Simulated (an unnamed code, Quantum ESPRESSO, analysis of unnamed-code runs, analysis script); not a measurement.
Records of electronic-structure calculations. Some values are withheld and marked by numbers in brackets.

**Where Te_O puts its levels in Li2O (Fm-3m) (Quantum ESPRESSO)**

The cell holds 81 atoms: 54 Li, 26 O and 1 Te. Cell: a = 9.719 Å, b = 9.719 Å, c = 9.719 Å, α = 60.0°, β = 60.0°, γ = 60.0°. It derives from Li2O (space group Fm-3m). Nearest the centre at fractional (0.667, 0.333, 0.667): Te72 at 0.00 Å, Li31 at 2.38 Å, Li71 at 2.38 Å, Li62 at 2.40 Å, Li58 at 2.40 Å, Li68 at 2.40 Å, Li34 at 2.40 Å, Li44 at 2.41 Å. The cell carries charge +1.

- method: Quantum ESPRESSO plane-wave DFT, PBEsol, GBRV 1.5 PBEsol potentials; relaxation of all atoms of a defect supercell at fixed charge in a uniform background (and 2 further levels or steps)
- program: Quantum ESPRESSO 7.5 and analysis script
- settings of one run: k points one point (1/4, 1/4, 1/4), cutoff 544.228 eV, 166 bands, valence Li: 3.0, Te: 6.0, O: 6.0 e, potential kinds Li: us, Te: us, O: us, pp set GBRV 1.5 PBEsol, ecut scale 0.9, cell from relaxed with Quantum ESPRESSO at this level in an earlier run
- cost: 3 runs, 7.1 min in all on 4 MPI ranks of AMD EPYC 7R43, shared host (the runs of this entry)
- notes: Where such a step puts a carrier into a host band, it costs more at these k-points than at the band edge (no band-filling term is applied), and its value means little; where the carrier stays bound, the too small gap or a large relaxation puts the step outside. Limits: one k-point off the zone centre stands for the whole zone; the host was not tested for a distortion of lower energy; PBEsol makes the gap too small and tends to spread out bound carriers; spin–orbit coupling, which can matter with heavy atoms, is left out.
- gap of the host: 4.89 eV
- level (plus 1/0): [1]
- formation energy at charge plus 1, Fermi level at the valence top, the exchanged atoms from their elements: 6.60 eV
- formation energy at charge 0, Fermi level at the valence top, the exchanged atoms from their elements: 7.63 eV

Fill in the bracketed values.

[1] level (plus 1/0) (Li54TeO26 (Te_O)): 1.02 eV above the valence top. With Quantum ESPRESSO, Te_O has (+1/0) at 1.02 eV above the valence top, in a gap of 4.89 eV (charges −1 to +1 were run).

[Hosts, paths, dates, database ids (printed as entryN), source tags and the programs' standing remarks are cut or masked in the printed files.]
